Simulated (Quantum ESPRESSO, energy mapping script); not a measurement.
# NaNiO2: energy mapping under PBE+U (6 eV), QE, GBRV

Aim: the exchange couplings of NaNiO2 from the energies of a few collinear orders, and the ordering temperature that they give.

Program: Quantum ESPRESSO 7.5. Level of theory: PBE with U = 6 eV on Ni d, ortho-atomic projectors; plane waves, U on orthogonalised atomic orbitals unless named otherwise, collinear spin, no spin–orbit coupling. Results are calculated unless marked as measured.

Report form: the programs' logs are mostly left out.

## 1. The structure

It takes space group R-3m (No. 166, trigonal). The conventional cell has a = 2.945 Å, b = 2.945 Å, c = 15.519 Å, α = 90.00°, β = 90.00°, γ = 120.00°. Na has 6 O at 2.33 Å nearest. Nearest to Ni lie 6 O at 1.97 Å. Nearest to O lie 3 Ni at 1.97 Å and 3 Na at 2.33 Å. Farther neighbours and most contacts between anions are not listed.

The cell comes from a database of computed structures, and need not be the one that the compound takes in experiment.

A Hubbard U penalises fractional filling of the shell. It raises the cost of virtual hops to the neighbours, so couplings that rest on such hops usually weaken. These runs use Quantum ESPRESSO.

## 2. Probe run

One run in the crystal's own cell, under PBE with U = 4.5 eV on Ni d, ortho-atomic projectors, Quantum ESPRESSO with GBRV potentials, shows which elements keep a moment. Transition or f elements with 0.3 μB or more enter the spin model; moments induced on other atoms do not.

File pw.in:

```
&control
  calculation = 'scf'
  prefix = 'pw'
  outdir = './tmp/'
  pseudo_dir = './pseudo/'
  verbosity = 'low'
/
&system
  ibrav = 0
  nat = 4
  ntyp = 3
  ecutwfc = 45
  ecutrho = 360
  nbnd = 30
  occupations = 'smearing'
  smearing = 'fd'
  degauss = 0.00367493
  nspin = 2
  starting_magnetization(1) = 0.1111
/
&electrons
  conv_thr = 1.0e-08
  electron_maxstep = 120
  mixing_beta = 0.3
  mixing_mode = 'plain'
/
ATOMIC_SPECIES
  Ni 58.6934 Ni.upf
  Na 22.9898 Na.upf
  O 15.9990 O.upf
CELL_PARAMETERS angstrom
  1.47259192 0.85020134 5.17284839
  -1.47259192 0.85020134 5.17284839
  0.00000000 -1.70040268 5.17284839
ATOMIC_POSITIONS crystal
  Ni 0.00000000 0.00000000 0.00000000
  Na 0.50000000 0.50000000 0.50000000
  O 0.26896567 0.26896567 0.26896567
  O 0.73103433 0.73103433 0.73103433
K_POINTS automatic
  9 9 9 0 0 0
HUBBARD {ortho-atomic}
U Ni-3d 4.5
```

Launch:

```bash
$ OMP_NUM_THREADS=1 mpirun -n 4 pw.x -nk 4 -in pw.in > pw.out
```

It took 95 s on 4 MPI ranks of Arm Neoverse V2, shared host; peak memory 0.54 GiB; 6.3 min of CPU time.

Spin moment in the sphere by atom:

```csv
atom,spin moment in the sphere (μB)
Na1,0.01
Ni2,1.14
O3,-0.09
O4,-0.09
```

The run ends ferromagnetic; Ni carries the moments.

## 3. Parallel start in cell A (8 atoms)

The parallel order is the zero of energy for this cell and mesh.

The potential files are GBRV's for PBE; pw.x takes the functional from them. The tables below number the atoms in the order of the source structure, while pw.in lists the atoms with a U first.

File pw.in:

```
&control
  calculation = 'scf'
  prefix = 'pw'
  outdir = './tmp/'
  pseudo_dir = './pseudo/'
  verbosity = 'low'
/
&system
  ibrav = 0
  nat = 8
  ntyp = 3
  ecutwfc = 45
  ecutrho = 360
  nbnd = 55
  occupations = 'smearing'
  smearing = 'fd'
  degauss = 0.00367493
  nspin = 2
  starting_magnetization(1) = 0.1111
/
&electrons
  conv_thr = 2.0e-08
  electron_maxstep = 120
  mixing_beta = 0.3
  mixing_mode = 'plain'
/
ATOMIC_SPECIES
  Ni 58.6934 Ni.upf
  Na 22.9898 Na.upf
  O 15.9990 O.upf
CELL_PARAMETERS angstrom
  -2.94518384 0.00000000 0.00000000
  0.00000000 5.10120804 0.00000000
  1.47259192 -0.85020134 -5.17284839
ATOMIC_POSITIONS crystal
  Ni 0.00000000 0.00000000 0.00000000
  Ni 0.50000000 0.50000000 0.00000000
  Na 0.25000000 0.75000000 0.50000000
  Na 0.75000000 0.25000000 0.50000000
  O 0.59655150 0.86551716 0.19310299
  O 0.09655150 0.36551716 0.19310299
  O 0.90344850 0.63448284 0.80689701
  O 0.40344851 0.13448283 0.80689701
K_POINTS automatic
  10 6 10 0 0 0
HUBBARD {ortho-atomic}
U Ni-3d 6
```

It took 6 min on 4 MPI ranks; peak memory 1.4 GiB.

Spin moment in the sphere by atom:

```csv
atom,spin moment in the sphere (μB)
Na1,0.00
Na2,0.00
Ni3,1.28
Ni4,1.28
O5,-0.15
O6,-0.15
O7,-0.15
O8,-0.15
```

The run ends ferromagnetic.

## 4. Run 2 (compensated +−; cell A, 8 atoms)

This order reverses 4 of the 6 neighbours at 2.94 Å and 2 of the 6 neighbours at 5.45 Å, counted for an average magnetic atom.

Changes to pw.in since step 3:

```diff
@@ -10,6 +10,6 @@
   nat = 8
-  ntyp = 3
+  ntyp = 4
   ecutwfc = 45
   ecutrho = 360
-  nbnd = 55
+  nbnd = 52
   occupations = 'smearing'
@@ -19,2 +19,3 @@
   starting_magnetization(1) = 0.1111
+  starting_magnetization(2) = -0.1111
 /
@@ -27,3 +28,4 @@
 ATOMIC_SPECIES
-  Ni 58.6934 Ni.upf
+  Ni1 58.6934 Ni.upf
+  Ni2 58.6934 Ni.upf
   Na 22.9898 Na.upf
@@ -35,4 +37,4 @@
 ATOMIC_POSITIONS crystal
-  Ni 0.00000000 0.00000000 0.00000000
-  Ni 0.50000000 0.50000000 0.00000000
+  Ni1 0.00000000 0.00000000 0.00000000
+  Ni2 0.50000000 0.50000000 0.00000000
   Na 0.25000000 0.75000000 0.50000000
@@ -46,2 +48,3 @@
 HUBBARD {ortho-atomic}
-U Ni-3d 6
+U Ni1-3d 6
+U Ni2-3d 6
```

Elapsed: 6.8 min, on 4 MPI ranks; peak memory 1.5 GiB; 27 min of CPU time.

Spin moment in the sphere by atom:

```csv
atom,spin moment in the sphere (μB)
Na1,0.00
Na2,0.00
Ni3,1.28
Ni4,-1.28
O5,0.00
O6,0.00
O7,0.00
O8,0.00
```

The run ends antiferromagnetic, 47.54 meV a magnetic atom above the parallel order of its cell (energies taken at zero occupation width, not the printed F).

## 5. Parallel start in cell B (8 atoms)

The parallel order again, as the reference for this cell.

This run holds the same structure in another cell (b 5.101 → 2.945 Å, c 5.445 → 10.485 Å, α 99.0 → 81.9°, β 105.7 → 81.9°, γ 90.0 → 60.0°).

File pw.in:

```
&control
  calculation = 'scf'
  prefix = 'pw'
  outdir = './tmp/'
  pseudo_dir = './pseudo/'
  verbosity = 'low'
/
&system
  ibrav = 0
  nat = 8
  ntyp = 3
  ecutwfc = 45
  ecutrho = 360
  nbnd = 55
  occupations = 'smearing'
  smearing = 'fd'
  degauss = 0.00367493
  nspin = 2
  starting_magnetization(1) = 0.1111
/
&electrons
  conv_thr = 2.0e-08
  electron_maxstep = 120
  mixing_beta = 0.3
  mixing_mode = 'plain'
/
ATOMIC_SPECIES
  Ni 58.6934 Ni.upf
  Na 22.9898 Na.upf
  O 15.9990 O.upf
CELL_PARAMETERS angstrom
  1.47259192 -2.55060402 0.00000000
  2.94518384 0.00000000 0.00000000
  1.47259192 -0.85020134 10.34569678
ATOMIC_POSITIONS crystal
  Ni 0.00000000 0.00000000 0.00000000
  Ni 0.50000000 0.50000000 0.50000000
  Na 0.75000000 0.75000000 0.75000000
  Na 0.25000000 0.25000000 0.25000000
  O 0.86551716 0.86551716 0.40344851
  O 0.36551716 0.36551716 0.90344850
  O 0.63448284 0.63448284 0.09655150
  O 0.13448283 0.13448283 0.59655150
K_POINTS automatic
  12 12 12 0 0 0
HUBBARD {ortho-atomic}
U Ni-3d 6
```

The job ended after 6.8 min (4 MPI ranks; peak memory 1.5 GiB).

The run ends ferromagnetic. For each magnetic atom its energy differs from the parallel run of the first cell by 1.37 meV, an error that one common reference would have brought in.

## 6. Order 4: compensated +−, cell B of 8 atoms

This order reverses 0 of the 6 neighbours at 2.94 Å and 6 of the 6 neighbours at 5.45 Å, counted for an average magnetic atom.

Changes to pw.in since step 5:

```diff
@@ -10,6 +10,6 @@
   nat = 8
-  ntyp = 3
+  ntyp = 4
   ecutwfc = 45
   ecutrho = 360
-  nbnd = 55
+  nbnd = 52
   occupations = 'smearing'
@@ -19,2 +19,3 @@
   starting_magnetization(1) = 0.1111
+  starting_magnetization(2) = -0.1111
 /
@@ -27,3 +28,4 @@
 ATOMIC_SPECIES
-  Ni 58.6934 Ni.upf
+  Ni1 58.6934 Ni.upf
+  Ni2 58.6934 Ni.upf
   Na 22.9898 Na.upf
@@ -35,4 +37,4 @@
 ATOMIC_POSITIONS crystal
-  Ni 0.00000000 0.00000000 0.00000000
-  Ni 0.50000000 0.50000000 0.50000000
+  Ni1 0.00000000 0.00000000 0.00000000
+  Ni2 0.50000000 0.50000000 0.50000000
   Na 0.75000000 0.75000000 0.75000000
@@ -46,2 +48,3 @@
 HUBBARD {ortho-atomic}
-U Ni-3d 6
+U Ni1-3d 6
+U Ni2-3d 6
```

The job ended after 6.3 min (4 MPI ranks; peak memory 1.6 GiB; 25 min of CPU time).

The run ends antiferromagnetic, 8.85 meV a magnetic atom above the parallel order of its cell (energies taken at zero occupation width, not the printed F).

## 7. Run 5 (parallel; cell C, 8 atoms)

This run holds the same structure in another cell (b 2.945 → 5.101 Å, c 10.485 → 5.445 Å, α 81.9 → 108.2°, β 81.9 → 90.0°, γ 60.0 → 90.0°).

File pw.in:

```
&control
  calculation = 'scf'
  prefix = 'pw'
  outdir = './tmp/'
  pseudo_dir = './pseudo/'
  verbosity = 'low'
/
&system
  ibrav = 0
  nat = 8
  ntyp = 3
  ecutwfc = 45
  ecutrho = 360
  nbnd = 55
  occupations = 'smearing'
  smearing = 'fd'
  degauss = 0.00367493
  nspin = 2
  starting_magnetization(1) = 0.1111
/
&electrons
  conv_thr = 2.0e-08
  electron_maxstep = 120
  mixing_beta = 0.3
  mixing_mode = 'plain'
/
ATOMIC_SPECIES
  Ni 58.6934 Ni.upf
  Na 22.9898 Na.upf
  O 15.9990 O.upf
CELL_PARAMETERS angstrom
  -1.47259192 2.55060402 0.00000000
  -4.41777575 -2.55060402 0.00000000
  1.47259192 0.85020134 5.17284839
ATOMIC_POSITIONS crystal
  Ni 0.50000000 0.50000000 0.00000000
  Ni 0.00000000 0.00000000 0.00000000
  Na 0.50000000 0.00000000 0.50000000
  Na 0.00000000 0.50000000 0.50000000
  O 0.50000000 0.76896567 0.80689701
  O 0.00000000 0.26896567 0.80689701
  O 0.50000000 0.23103433 0.19310299
  O 0.00000000 0.73103433 0.19310299
K_POINTS automatic
  10 6 6 0 0 0
HUBBARD {ortho-atomic}
U Ni-3d 6
```

Elapsed: 4.2 min, on 4 MPI ranks; peak memory 1.1 GiB; 17 min of CPU time.

The run ends ferromagnetic. For each magnetic atom its energy differs from the parallel run of the first cell by 0.01 meV, an error that one common reference would have brought in.

## 8. Compensated +− start in cell C (8 atoms)

This order reverses 4 of the 6 neighbours at 2.94 Å and 4 of the 6 neighbours at 5.45 Å, counted for an average magnetic atom.

Changes to pw.in since step 7:

```diff
@@ -10,6 +10,6 @@
   nat = 8
-  ntyp = 3
+  ntyp = 4
   ecutwfc = 45
   ecutrho = 360
-  nbnd = 55
+  nbnd = 52
   occupations = 'smearing'
@@ -19,2 +19,3 @@
   starting_magnetization(1) = 0.1111
+  starting_magnetization(2) = -0.1111
 /
@@ -27,3 +28,4 @@
 ATOMIC_SPECIES
-  Ni 58.6934 Ni.upf
+  Ni1 58.6934 Ni.upf
+  Ni2 58.6934 Ni.upf
   Na 22.9898 Na.upf
@@ -35,4 +37,4 @@
 ATOMIC_POSITIONS crystal
-  Ni 0.50000000 0.50000000 0.00000000
-  Ni 0.00000000 0.00000000 0.00000000
+  Ni1 0.50000000 0.50000000 0.00000000
+  Ni2 0.00000000 0.00000000 0.00000000
   Na 0.50000000 0.00000000 0.50000000
@@ -46,2 +48,3 @@
 HUBBARD {ortho-atomic}
-U Ni-3d 6
+U Ni1-3d 6
+U Ni2-3d 6
```

Elapsed: 4.7 min, on 4 MPI ranks; peak memory 1.2 GiB.

The run ends antiferromagnetic, 45.24 meV a magnetic atom above the parallel order of its cell (energies taken at zero occupation width, not the printed F).

## 9. The fit

Each energy difference is a sum of couplings weighted by the pairs that the order reverses. A few near shells are fitted to the differences by least squares. Energies are those extrapolated to zero occupation width, not the free energies F.

The orders side by side; each is measured from the parallel order in the same cell and on the same mesh:

```
                   order  atoms  energy (meV a magnetic atom)  moments (μB)  moments kept as typed  opposed neighbours at 2.94, 5.45 Å
      parallel in cell A      8                          0.00          1.28                    yes                                0, 0
compensated +− in cell A      8                         47.54          1.28                    yes                                4, 2
      parallel in cell B      8                          0.00          1.28                    yes                                0, 0
compensated +− in cell B      8                          8.85          1.28                    yes                                0, 6
      parallel in cell C      8                          0.00          1.28                    yes                                0, 0
compensated +− in cell C      8                         45.24          1.28                    yes                                4, 4
```

The Heisenberg fit (each pair counts twice, positive J is ferromagnetic):

```csv
pair,distance (Å),neighbours,J (meV)
Ni–Ni,2.94,6,5.30
Ni–Ni,5.45,6,0.669
```

These orders cannot tell some unfitted shells from fitted ones: the value at 2.94 Å holds J(2.94) + J(5.10) + 2 J(7.79) and the value at 5.45 Å holds J(5.45) + 2 J(6.86); other unfitted shells add to the values wholly or in part. No temperature is drawn.

Adding the shell at 6.19 Å gives 5.2, 0.41 and 0.33 meV, an exact solve that tests nothing.

The script's first fit took in one more shell; these couplings were computed anew from the same energies.

## 10. What came out

```yaml
lowest_order_tried: parallel
largest_fitted_value_a_combination_of_shells_ni_ni_at_2p94_a: 5.30 meV
```

Of the orders tried, NaNiO2 prefers parallel moments under PBE+U (6 eV), QE, GBRV. Orders that were not tried, spirals among them, may lie lower. The largest fitted value is 5.3 meV, at 2.94 Å. It is a combination of shells that these orders cannot split, so neither its size nor its sign can be laid on that pair alone. The orders also reverse pairs at 5.10 and 6.19 Å, which are not fitted, so the fitted values hold their part too. No fitted order reverses the pairs at 5.89 Å, so their coupling is unknown and is set to zero in the model. With 3 differences for 2 couplings the fit misses by 2.5 meV at most, which is not small: farther shells, terms beyond the Heisenberg form or the mesh can cause that. Taking in the shell at 6.19 Å as well gives 5.2, 0.41 and 0.33 meV. The shorter fit, which has an equation to spare, is the one used. In the fitted orders moments change by up to 0.26 % against the parallel run of the same cell, so their size stays put. Every order is gapless on its mesh at this level. In a metal exchange reaches farther, and a short model of fixed moments is less apt; where the compound is in fact an insulator, these couplings come from a wrongly metallic state. With a near shell that the orders cannot separate, no temperature is given.

[Logs and program files are shortened in this print: banners, set-up blocks, solver, clock and traceback lines can be left out without a mark of their own.]

[Logs are printed without paths, hosts, clocks, repeated set-up lines and the standing remarks that a program may print on its own settings, such as how far it seeks lower states.]

[Hosts, paths, dates, database ids (printed as entryN), source tags and the programs' standing remarks are cut or masked in the printed files.]

[Where a cell is said to come from a database of computed structures, the database is the Materials Project.]
